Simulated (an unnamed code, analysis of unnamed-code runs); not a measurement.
# Charge state −1 of C_P in BP (F-43m), part 2 of 2

Wanted: the geometry of C_P at charge −1 in BP (F-43m), and the states that it brings. We take a cell of 64 host atoms with 1 P taken out and 1 C put in.

unnamed code; plane-wave PAW DFT, r2SCAN; relaxation and single points of a defect supercell at fixed charge in a uniform background.

So far: The structure; Geometry, r2SCAN.

**3. Single point on the relaxed structure**

Level of this step: plane-wave PAW DFT, r2SCAN; single point of a charged defect supercell on the structure relaxed with r2SCAN (unnamed code).

Defect states can disperse in a cell of this size, so the energy is taken again at a 2×2×2 shifted mesh, on the relaxed structure. This run also reports how far each state near the gap is spread.

The sampling is now a 2×2×2 shifted mesh.

Contents of qm1.point/input.yaml:

```yaml
crystal:
  checkpoint: "../qm1.relax_smeared.run"
  host: checkpoint
total_charge: -1
basis:
  ecutwfc: 500
  xc_grid: 2
hamiltonian:
  xc: r2scan
kpoints:
  mp_grid: { grid: [2, 2, 2], shift: [0.5, 0.5, 0.5] }
scf:
  occupations: { method: fermi_dirac, width: 0.01 }
  max_iter: 60
output:
  forces: true
  eigenvalues: true
  charged_corrections:
    epsilon: 9.3
    static_epsilon: 9.45
    defect_position: [0.375, 0.375, 0.375]
  eigenstates: { localisation: true }
  populations: true
  band_densities: [{ bands: [v1, v1] }, { bands: [c1, c1] }]
  write_density: true
  write_potential: true
  volumetric_format: npy
  elf: true
checkpoint:
  read: "../qm1.relax_smeared.run"
  write: "../qm1.point.run"
  compress: false
  write_wavefunctions: false
  write_every: 100000
```

Started as:

```
dft run input.yaml --threads 4 --pin off --max-ram 7536MiB --backend cpu --events-out ev --progress --plain --runs-dir out
```

Numbers of over 12 decimals in the logs are rounded to 6 here.

Output:

```text
[...]
Warning: the atoms were moved onto the symmetric positions of the space group found under crystal.symmetry.tolerance 1.0e-5 (fractional; [...]
Warning: checkpoint.read: the run can stay near the saved state's solution: 8 site(s) moved relative to the saved geometry (max |Δs| = 1.548e-6 fractional); [...]
crystal.checkpoint: the structure is that of <dir>, a `relax` run, at its step 5: its result, under r2scan at a charge of -1 e; 64 atoms read, 0 with a starting moment; crystal.structure_sha256 for this input is
[...]
Crystal: 64 atoms, lattice volume = 746.836 Å³
Basis set: ecut = 500 eV, 18949 PW (Γ), exchange–correlation on 144×144×144 points (8 copies of the dense FFT grid, shifted against one another)
Bands: 192, of which v1, the nominal top of the filled ones, is band 128 counted from 1 (127 counted from 0)
Symmetry: 24 space group operations
[...]
k-points: 1 of 8 (time reversal used)
[...]
SCF iter   6: F=-28814.835605 eV  HF=-28814.835605 eV  |F-HF|=1.95e-8  |Δ(HF+E_count)|=   4.43e-6  Δρ=3.19e-6  dr2=7.61e-8  dr2_τ=8.74e-9  ethr=3.91e-11  ⟨swp⟩=20.0  Hψ=1907  notcnv=0
SCF 1 converged in 6 iterations: F = -28814.835605 eV  dr2 = 7.61e-8
[...]
SCF converged after 6 iterations
Free energy (F): -28814.835605 eV
[...]
Internal energy: -28814.835605 eV  (E = F + TS)
E sigma→0 (E₀):  -28814.835605 eV
Fermi energy:    9.870436 eV
[...]
--- Forces (eV/Å), atoms counted from 1 ---
  atom   1  B      0.00573719     0.00573719    -0.00573719
  atom   2  B     -0.00026492     0.01365682    -0.01365682
  [... 5 atoms left out ...]
  atom   8  C     -0.00000000     0.00000000     0.00000000
  [... 3 atoms left out ...]
  atom  12  B      0.00747947    -0.00747947    -0.00747947
  [... 1 atom left out ...]
  atom  14  P      0.00046858    -0.00046858     0.03783826
  [... 4 atoms left out ...]
  atom  19  B      0.00747947     0.00747947     0.00747947
  [... 1 atom left out ...]
  atom  21  P      0.00046858    -0.03783826     0.00046858
  [... 1 atom left out ...]
  atom  23  P     -0.03783826     0.00046858     0.00046858
  [... 7 atoms left out ...]
  atom  31  P      0.03783826    -0.00046858     0.00046858
  [... 2 atoms left out ...]
  atom  34  B     -0.00747947     0.00747947    -0.00747947
  [... 18 atoms left out ...]
  atom  53  P     -0.00046858     0.03783826     0.00046858
  [... 3 atoms left out ...]
  atom  57  B     -0.00747947    -0.00747947     0.00747947
  [... 7 atoms left out ...]
  max |Σ_I F_I| component: 1.13e-16 eV/Å
--- Charged-cell corrections in eV (Makov–Payne, q = -1.000 e, ε = 9.300 of the electrons, 9.450 with the ions) ---
[...]
E_corr1          = +0.242104  (monopole, q²α_M/2εL)
  F Makov-Payne    = n/a  (the rows are of the electrons' constant alone; dft place-levels tells what screens the charge)
[...]
--- Band table (eV) ---
[...]
--- Löwdin populations: 64 sites ---
  site symbol       q [e]
     0      B      3.6964
     1      B      3.6938
  [... 5 atoms left out ...]
     7      C      4.3080
  [... 3 atoms left out ...]
    11      B      3.4282
  [... 1 atom left out ...]
    13      P      4.2967
  [... 4 atoms left out ...]
    18      B      3.4282
  [... 1 atom left out ...]
    20      P      4.2967
  [... 1 atom left out ...]
    22      P      4.2967
  [... 7 atoms left out ...]
    30      P      4.2967
  [... 2 atoms left out ...]
    33      B      3.4282
  [... 18 atoms left out ...]
    52      P      4.2967
  [... 3 atoms left out ...]
    56      B      3.4282
  [... 7 atoms left out ...]
  spilling = 0.008128 (of n_electrons = 256.000000)
--- Band densities, each state counted as filled ---
  window                                       electrons  max residual (eV)  cut levels
  bands: [v1, v1]                               2.000000             3.2e-9           1
  bands: [c1, c1]                               2.000000             7.5e-5           0
```

It took 17 s on 4 threads of Arm Neoverse V2, shared host; peak memory 1.5 GiB.

Reading the cycles: dr2 is the Hartree energy of the density residual (eV), the measure of convergence; HF is the Harris–Foulkes estimate of the energy, which meets the free energy F at convergence.

Under r2SCAN at a 2×2×2 shifted mesh the largest force component on this structure is 0.04 eV/Å.

States next to the filling edge at the first k-point, on the run's own zero (eigenstates.tsv). The participation number counts the atoms that a state is spread over, of 64; bands count from 0.

| spin | band | energy (eV) | occupation | participation | largest share on | share |
| --- | --- | --- | --- | --- | --- | --- |
| both | 122 | 7.640 | 2.00 | 35.2 | C8 | 0.08 |
| both | 123 | 7.952 | 2.00 | 53.9 | B25 | 0.03 |
| both | 124 | 7.968 | 2.00 | 52.8 | C8 | 0.04 |
| both | 125 | 7.968 | 2.00 | 52.8 | C8 | 0.04 |
| both | 126 | 8.719 | 2.00 | 62.7 | C8 | 0.03 |
| both | 127 | 8.719 | 2.00 | 62.7 | C8 | 0.03 |
| both | 128 | 11.019 | 0.00 | 60.9 | B1 | 0.02 |
| both | 129 | 11.033 | 0.00 | 61.6 | B52 | 0.02 |
| both | 130 | 11.033 | 0.00 | 61.6 | B43 | 0.02 |
| both | 131 | 11.507 | 0.00 | 63.1 | P16 | 0.02 |
| both | 132 | 11.521 | 0.00 | 63.0 | P48 | 0.02 |

Under r2SCAN at the first k-point of a 2×2×2 shifted mesh, the highest filled state is spread over 63 of 64 atoms, and the lowest empty one, 2.30 eV above it, is spread over 61 of 64 atoms.

Valence electrons by atom (Löwdin), nearest atoms first, with the excess over far atoms of the same element, which can also hold differences between inequivalent host sites (the log counts sites from 0):

| atom | distance from the centre (Å) | electrons | excess |
| --- | --- | --- | --- |
| C8 | 0.00 | 4.308 | - |
| B57 | 1.72 | 3.428 | -0.261 |
| B19 | 1.72 | 3.428 | -0.261 |
| B12 | 1.72 | 3.428 | -0.261 |
| B34 | 1.72 | 3.428 | -0.261 |
| P31 | 3.15 | 4.297 | 0.035 |
| P21 | 3.15 | 4.297 | 0.035 |
| P14 | 3.15 | 4.297 | 0.035 |

Smooth density of the highest filled band in the ac plane at fractional y = 0.375, through the centre, with atoms of P and C within 0.45 Å of it.

Values in units of 1e-2 Å⁻³, 13 rows by 16 columns, each cell a mean:
```
0.1 0.0 0.0 0.1 0.3 0.4 0.4 0.4 0.1 0.1 0.0 0.1 0.2 0.4 0.4 0.3
0.1 0.0 0.0 0.1 0.3 0.3 0.2 0.4 0.1 0.0 0.0 0.0 0.3 0.3 0.2 0.4
0.1 0.0 0.0 0.1 0.3 0.4 0.4 0.4 0.1 0.1 0.0 0.1 0.2 0.4 0.4 0.3
0.2 0.3 0.3 0.3 0.2 0.1 0.1 0.1 0.2 0.3 0.3 0.2 0.1 0.1 0.1 0.1
0.3 0.4 0.3 0.4 0.1 0.0 0.0 0.1 0.3 0.4 0.3 0.4 0.1 0.0 0.0 0.0
0.3 0.4 0.5 0.6 0.2 0.0 0.0 0.1 0.5 0.7 0.4 0.4 0.1 0.0 0.0 0.1
0.2 0.2 0.2 0.3 0.3 0.4 0.4 0.4 0.3 0.3 0.2 0.2 0.2 0.3 0.3 0.2
0.1 0.0 0.0 0.1 0.5 1.8 2.2 0.9 0.1 0.0 0.0 0.1 0.3 0.4 0.3 0.4
0.1 0.0 0.0 0.1 0.5 1.8 2.2 0.9 0.1 0.0 0.0 0.1 0.3 0.4 0.3 0.4
0.2 0.2 0.2 0.3 0.3 0.4 0.4 0.3 0.3 0.3 0.2 0.2 0.2 0.3 0.2 0.2
0.3 0.4 0.5 0.7 0.2 0.0 0.0 0.1 0.5 0.6 0.4 0.4 0.1 0.0 0.0 0.1
0.3 0.4 0.3 0.4 0.1 0.0 0.0 0.1 0.3 0.4 0.3 0.4 0.1 0.0 0.0 0.0
0.2 0.3 0.3 0.3 0.1 0.1 0.1 0.1 0.2 0.3 0.3 0.2 0.1 0.1 0.1 0.1
```
Columns run along a (9.1 Å), rows up along c (9.1 Å). Atoms in or near the plane, at fractional coordinates: P at (0.13, 0.13), C at (0.38, 0.37), P at (0.13, 0.62), P at (0.38, 0.87), P at (0.62, 0.13), P at (0.88, 0.37), P at (0.62, 0.62), P at (0.88, 0.87).

Smooth density of the lowest empty band in the ac plane at fractional y = 0.375, through the centre, with atoms of P and C within 0.45 Å of it.

Ten steps, logarithmic in the rise over the least value, from '_' (0.19 × 1e-3 Å⁻³) to '@' (6.39 × 1e-3 Å⁻³), each cell a mean:
```
####********##%%%%%%%%%%####******####%%%%%%%%%%%%
**++++++++++**%%@@@@@@@@##++==++++++**%%@@@@@@@@%%
++--====--::++%%%%++%%@@**----====--==%%@@##**@@%%
**========--**%%@@%%%%@@##==========++%%@@@@%%@@%%
##****++++**##%%@@@@@@%%##**++++++**##%%@@@@@@@@%%
%%%%##**######################**####%%%%########%%
%%%%%%%%%%%%##**++--==**##%%%%%%%%%%%%##**====**##
%%@@%%##%%%%##**==--==++##%%%%##%%@@%%##**====++##
##%%##==**##**++======++**####==**%%##**++====++**
##%%##++####**++======++**####++**%%##**++====++**
%%%%%%##%%%%##**==::--++##%%%%##%%%%%%##++----++**
%%%%##**######**--__::++############%%##**++==**##
##****++******++++**++++******++++**####%%%%%%%%##
**++==========**%%@@%%##============++##@@@@@@@@%%
++----==--::..##@@@@@@%%--..--==----==%%@@##**@@%%
++========--::**@@@@@@##--::======--++%%@@%%%%@@%%
****++++++++++++##%%##**++++++++++++**##@@@@@@@@%%
####******####++==--==++**####****##########**####
%%%%%%####%%##**==..--++##%%%%####%%%%##**==--++##
##%%%%##%%%%##++==--==++**%%%%####%%%%**++==--++**
##%%##--**##**++======++**####==**%%##**++====++**
##%%%%**##%%##++==--==++**##%%**##%%%%##++====++**
%%@@%%%%%%%%##**==--==**##%%%%%%%%@@%%##**==--++##
%%%%%%####%%####**++++**##%%######%%%%%%##++++**##
```
Columns run along a (9.1 Å), rows up along c (9.1 Å). Atoms in or near the plane, at fractional coordinates: P at (0.13, 0.13), C at (0.38, 0.37), P at (0.13, 0.62), P at (0.38, 0.87), P at (0.62, 0.13), P at (0.88, 0.37), P at (0.62, 0.62), P at (0.88, 0.87).

Valence density in the ac plane at fractional y = 0.375, through the centre, with atoms of P and C within 0.45 Å of it. It is the smooth field of the valence electrons, not physical close to the nuclei.

Ten even steps from '_' (0.0 e/Å³) to '@' (1.6 e/Å³), each cell a mean:
```
..__________..::------::....________....::----::::
..__________..----::----::__________..::----------
..__________..--::__..--::____________::--..__----
..__________..----..::--::____________::--::..----
..__________..::--------..__________..::--------::
................::::::....................::::::..
..::::--::::....________..::::--::::....________..
..----------..__________..::--------::____________
::--::__::--..__________..----__..--::____________
::--::..::--::__________..----..::--::____________
..------==--..__________..--==------::..__________
....::::::::..............::::::::::..............
..________....::------::....________....::------::
..__________..--**%%##==..__________..::----------
..__________..==%%@@@@++::____________::--..__----
..__________..--##@@%%++..____________::--::..----
..__________..::==++++--..__________..::--------::
..................::......................::::::..
..::------::....________..::------::....________..
..----::----..__________..--==::----::..__________
::--::__::--..__________..----__..--::____________
..----..----..__________..----..::--::____________
..::------::..__________..::--------::..__________
......::::....................::..................
```
Columns run along a (9.1 Å), rows up along c (9.1 Å). Atoms in or near the plane, at fractional coordinates: P at (0.13, 0.13), C at (0.38, 0.37), P at (0.13, 0.62), P at (0.38, 0.87), P at (0.62, 0.13), P at (0.88, 0.37), P at (0.62, 0.62), P at (0.88, 0.87).

From the caveats of place-levels on the r2SCAN run of this state at a 2×2×2 shifted mesh, each cut to its opening words:

- charge −1: how wide its charge is, is not read beside other atoms or cores, and a band state would take no correction

**4. Outcome**

| Property | Result |
| --- | --- |
| charge | −1 |
| total moment | none, the run has no spin polarisation |
| energy gained in the first finished relaxation of this state as set up | 3.08 eV, from the randomly displaced start |
| largest displacement from the ideal sites | 0.24 Å |
| neighbours of C8 | B 1.72, B 1.72, B 1.72, B 1.72, P 3.16, P 3.16, P 3.16, P 3.16, P 3.16, P 3.16, P 3.16, P 3.16, P 3.16, P 3.16 Å |
| move of C8 off its site | 0.00 Å |
| highest filled state at the first k-point | spread over 63 of 64 atoms |
| lowest empty state at the first k-point | 2.30 eV above it, spread over 61 of 64 atoms |

At charge −1 the cell relaxes by 3.08 eV from its start (a figure that depends in part on that start) in its first finished relaxation; after the last one (r2SCAN) atoms stand up to 0.24 Å from the ideal sites; at the first k-point the highest filled state is spread over 63 of 64 atoms and the lowest empty one lies 2.30 eV above it. place-levels (r2SCAN) holds charge −1 at 0 μB, and puts (0/−1) at -0.08 eV (with band filling) above the valence top, with a gap of 1.41 eV. The energy fell by 3.078 eV from the randomly displaced start; against the sites as typed, B19 ends farthest off, by 0.24 Å, once the mean shift is taken out. Against a neutral run at the same places, place-levels reads the difference in charge as wide (3.53 Å where it is widest against the cell, wide from 1.57 Å); the carrier so read can be that of either run. Keep in mind: r2SCAN makes the gap too small and tends to spread out bound carriers.

[Logs are printed without paths, hosts, clocks, repeated set-up lines and the standing remarks that a program may print on its own settings, such as how far it seeks lower states.]

[Hosts, paths, dates, database ids (printed as entryN), source tags and the programs' standing remarks are cut or masked in the printed files.]

[A defect's name tells the site on which it was built; relaxed atoms can leave that site.]

[For some hosts the program warned that the k-mesh of the response run may be too coarse for force constants and the static dielectric constant; such warnings are not shown here.]
